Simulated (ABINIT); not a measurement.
# A GW chain in ABINIT: CaF2 (Fluorite), part 3 of 3

Wanted: ground state, empty states, screening and self-energy for CaF2 (Fluorite).

ABINIT 10.8.3; LDA and many-body steps on it, plane waves. Known limits of the many-body steps: not at the basis limit; coarse k mesh.

So far. Step 4 (Empty states on the mesh, 4×4×4 mesh, 32 bands): On this mesh the gap is 6.948 eV. Step 5 (Screening, 4×4×4 mesh, 28 bands, screening to 87.1 eV): Local fields lower ε∞ by 6 %. On a Γ-centred mesh this coarse the value itself is usually too large, while a short band sum pulls it down.

### Step 6. Self-energy, 4×4×4 mesh, 28 bands, screening to 87.1 eV

The self-energy is evaluated for the states that the input lists, and the levels follow from it, in one-shot runs by the linearised quasiparticle equation.

This step: G0W0 on LDA, plane waves, norm-conserving pseudopotentials.

Contents of run.abi:

```
acell 3*1.0 Angstrom
rprim 
  0.000000000000 2.731000000000 2.731000000000
  2.731000000000 0.000000000000 2.731000000000
  2.731000000000 2.731000000000 -0.000000000000
ntypat 2
znucl 20 9
natom 3
typat 1 2 2
xred 
  0.000000000000 0.000000000000 0.000000000000
  0.250000000000 0.250000000000 0.250000000000
  0.750000000000 0.750000000000 0.750000000000
pp_dirpath "pseudos"
pseudos "Ca.upf, F.upf"
ecut 36
ngkpt 4 4 4
nshiftk 1
shiftk 0 0 0
kptopt 1
chksymbreak 0
istwfk *1
occopt 1
irdwfk 1
optdriver 4
nband 28
gwcalctyp 0
ecutsigx 36
symsigma 1
nkptgw 2
kptgw 
  0.5000000000 0.5000000000 0.0000000000
  0.0000000000 0.0000000000 0.0000000000
bdgw 
  10 14
  10 15
ecuteps 3.2
irdscr 1
ppmodel 1
indata_prefix "in"
outdata_prefix "out"
tmpdata_prefix "tmp"
```

Run with:

```bash
> OMP_NUM_THREADS=1 mpirun -n 4 abinit run.abi > log
```

Numbers of over 12 decimals in the logs are rounded to 6 here.

Log:

```text
.Version 10.8.3 of ABINIT. v10.8.2 released Aug 2026.

 Symmetries : space group Fm -3 m (#225); Bravais cF (face-center cubic)
[... echo of the input left out ...]
== DATASET  1 ==================================================================
-   mpi_nproc: 4, omp_nthreads: 1 (-1 if OMP is not activated)

--- !DatasetInfo
iteration_state: {dtset: 1, }
dimensions: {natom: 3, nkpt: 8, mband: 28, nsppol: 1, nspinor: 1, nspden: 1, mpw: 2874, }
cutoff_energies: {ecut:  36.0, pawecutdg:  -1.0, }
electrons: {nelect:   2.40000000E+01, charge:   0.00000000E+00, occopt:   1.00000000E+00, tsmear:   1.00000000E-02, }

 SIGMA: Calculation of the GW corrections

 Based on a program developped by R.W. Godby, V. Olevano, G. Onida, and L. Reining.
 Incorporated in ABINIT by V. Olevano, G.-M. Rignanese, and M. Torrent.
.Using double precision arithmetic ; gwpc =  8

[... cell and pseudopotentials left out ...]
--------------------------------------------------------------------------------

 ==== K-mesh for the wavefunctions ====
 Number of points in the irreducible wedge :     8
[... list of points left out ...]
 Together with 48 symmetry operations and time-reversal symmetry
 yields    64 points in the full Brillouin Zone.

 ==== Q-mesh for screening function ====
 Number of points in the irreducible wedge :     8
[... list of points left out ...]
 Together with 48 symmetry operations and time-reversal symmetry
 yields    64 points in the full Brillouin Zone.

 vcoul_init : cutoff-mode = AUXILIARY_FUNCTION
 q-points for optical limit:   1
     1)      0.000010    0.000020    0.000030
 setmesh: FFT mesh size selected  =    40x   40x   40
          total number of points  =        64000

 Number of electrons calculated from density =   24.0000; Expected =   24.0000
 average of density, n =  0.087301
 r_s =    1.3984
 omega_plasma =   28.5013 [eV]

 === KS Band Gaps ===
  >>>> For spin  1
   Minimum direct gap =   7.2058 [eV], located at k-point      :   0.0000  0.0000  0.0000
   Fundamental gap    =   6.9483 [eV], Top of valence bands at :   0.5000  0.5000  0.0000
                                       Bottom of conduction at :   0.0000  0.0000  0.0000
 SIGMA fundamental parameters:
 PLASMON POLE MODEL  1
 number of plane-waves for SigmaX                 2741
 number of plane-waves for SigmaC and W             65
 number of plane-waves for wavefunctions          2741
 number of bands                                    28
 number of independent spin polarizations            1
 number of spinorial components                      1
 number of k-points in IBZ                           8
 number of q-points in IBZ                           8
 number of symmetry operations                      48
 number of k-points in BZ                           64
 number of q-points in BZ                           64
 number of frequencies for dSigma/dE                 9
 frequency step for dSigma/dE [eV]                0.25
 number of omega for Sigma on real axis              0
 max omega for Sigma on real axis  [eV]           0.00
 zcut for avoiding poles [eV]                     0.10

 EPSILON^-1 parameters (SCR file):
 dimension of the eps^-1 matrix on file             65
 dimension of the eps^-1 matrix used                65
 number of plane-waves for wavefunctions          2741
 number of bands                                    28
 number of q-points in IBZ                           8
 number of frequencies                               2
 number of real frequencies                          1
 number of imag frequencies                          1

 matrix elements of self-energy operator (all in [eV])

 Perturbative Calculation

--- !SelfEnergy_ee
iteration_state: {dtset: 1, }
kpoint     : [   0.500,    0.500,    0.000, ]
spin       : 1
KS_gap     :    7.900
QP_gap     :   13.127
Delta_QP_KS:    5.227
data: !SigmaeeData |
     Band     E0 <VxcDFT>   SigX SigC(E0)      Z dSigC/dE  Sig(E)    E-E0       E
       10   0.379 -22.250 -29.925   5.171   0.806  -0.240 -24.269  -2.019  -1.640
       11   0.379 -22.250 -29.925   5.171   0.806  -0.240 -24.269  -2.019  -1.640
       12   0.748 -22.832 -30.578   5.230   0.807  -0.239 -24.862  -2.030  -1.282
       13   8.648 -13.450  -7.309  -2.501   0.878  -0.138 -10.253   3.197  11.845
       14  10.204 -15.967  -8.353  -2.796   0.877  -0.140 -11.740   4.227  14.431

--- !SelfEnergy_ee
iteration_state: {dtset: 1, }
kpoint     : [   0.000,    0.000,    0.000, ]
spin       : 1
KS_gap     :    7.206
QP_gap     :   11.317
Delta_QP_KS:    4.111
data: !SigmaeeData |
     Band     E0 <VxcDFT>   SigX SigC(E0)      Z dSigC/dE  Sig(E)    E-E0       E
       10   0.490 -22.410 -30.152   5.185   0.807  -0.239 -24.474  -2.064  -1.573
       11   0.490 -22.410 -30.152   5.185   0.807  -0.239 -24.474  -2.064  -1.573
       12   0.490 -22.410 -30.152   5.185   0.807  -0.239 -24.474  -2.064  -1.573
       13   7.696 -10.137  -5.238  -2.605   0.892  -0.120  -8.089   2.047   9.744
       14   9.815 -14.791  -7.132  -2.909   0.878  -0.139 -10.621   4.171  13.985
       15   9.815 -14.791  -7.132  -2.909   0.878  -0.139 -10.621   4.171  13.985

== END DATASET(S) ==============================================================
================================================================================

 -outvars: echo values of variables after computation  --------
           etotal      0.0000000000E+00
            nband          28
             nkpt           8
          spgroup         225
 [... the other variables as echoed above ...]

 Calculation completed.
```

Elapsed: 4.6 s, on 4 MPI ranks of Arm Neoverse N1, shared host; peak memory 0.48 GiB; 18 s of CPU time.

Numbers from this step:

| Item | Value |
| --- | --- |
| G0W0 gap on the points computed | 11.03 eV |
| starting gap on the mesh | 6.948 eV |
| k of the valence top | 0.5, 0.5, 0 |
| k of the conduction bottom | 0, 0, 0 |
| Z at the valence top | 0.807 |
| Z at the conduction bottom | 0.892 |
| least direct G0W0 gap on the computed points | 11.32 eV |

The gap on the mesh goes from 6.95 eV to 11.03 eV, a correction of +4.08 eV.

Limits: finite bands, cutoff and mesh; coarse k mesh. v1 is the top filled band, c1 the lowest empty one. The levels before and after the correction (eV, zero at the valence-band top of each column):

```
           conduction bottom  valence top
Kohn-Sham               6.95         0.00
     G0W0              11.03         0.00
```

```
                       level  energy (eV)
Kohn-Sham  (0.5 0.5 0) v3-v2       -0.369
Kohn-Sham     (0.5 0.5 0) v1        0.000
Kohn-Sham     (0.5 0.5 0) c1        7.900
Kohn-Sham     (0.5 0.5 0) c2        9.456
Kohn-Sham            Γ v3-v1       -0.257
Kohn-Sham               Γ c1        6.948
Kohn-Sham            Γ c2-c3        9.067
     G0W0  (0.5 0.5 0) v3-v2       -0.358
     G0W0     (0.5 0.5 0) v1        0.000
     G0W0     (0.5 0.5 0) c1       13.127
     G0W0     (0.5 0.5 0) c2       15.713
     G0W0            Γ v3-v1       -0.291
     G0W0               Γ c1       11.026
     G0W0            Γ c2-c3       15.267
```

### Step 7. Where the time went

Times are wall times on 4 MPI ranks of Arm Neoverse N1, shared host, good to a factor of about two.

```
                          step   time  share  memory (GiB)
                  ground state   15 s   25 %          0.29
bands along the symmetry lines   22 s   39 %          0.29
      empty states on the mesh    8 s   14 %          0.26
                     screening  8.2 s   14 %          0.46
                   self-energy  4.6 s    8 %          0.48
```

### Step 8. What came out

* LDA gap: 6.95 eV, indirect
* G0W0 gap on the mesh: 11.03 eV
* GW settings: 4×4×4 mesh, 28 bands, screening to 87.1 eV, Godby-Needs plasmon pole
* known limits: not at the basis limit; coarse k mesh

What this shows: G0W0 moves the gap on the mesh from 6.95 eV to 11.03 eV (+4.08 eV), with Z of 0.81 and 0.89 at the edges. Local fields lower the RPA ε∞ on this mesh from 2.33 to 2.20; a Γ-centred mesh this coarse tends to raise both, most where the direct gap is narrow, while a short band sum lowers them. Only 2 of the mesh's irreducible points were corrected, so a valley elsewhere could overtake. The dearest step here is «bands along the symmetry lines». Bands and cutoff are finite, so the gap is not at the basis limit. The miss can reach some tenths of an eV and take either sign; the mesh is an error of its own. In the G0W0 run levels were corrected at 2 k points alone, so a gap called «on the mesh» is the least over those, and an edge elsewhere would be missed. The 4×4×4 mesh is coarse for this cell, which bears on the long-range parts of exchange and screening.

[Paths, hosts, dates, memory and timing lines, banners, echoed tables and standing remarks are left out of the program output.]

[Logs are printed without paths, hosts, clocks, repeated set-up lines and the standing remarks that a program may print on its own settings, such as how far it seeks lower states.]

[Runs of the session that timed out or met a known fault of the program may be left out.]

[Hosts, paths, dates, database ids (printed as entryN), source tags and the programs' standing remarks are cut or masked in the printed files.]

[G0W0 gaps are taken among the corrected bands and points alone; a level outside them can change the order at an edge.]

[Where the unnamed code stands beside ABINIT at settings called matched, ABINIT's density can come from a denser mesh and the files from another edition; pairs whose starting gaps differed by over 0.03 eV were left out, so agreement reads better than it is.]
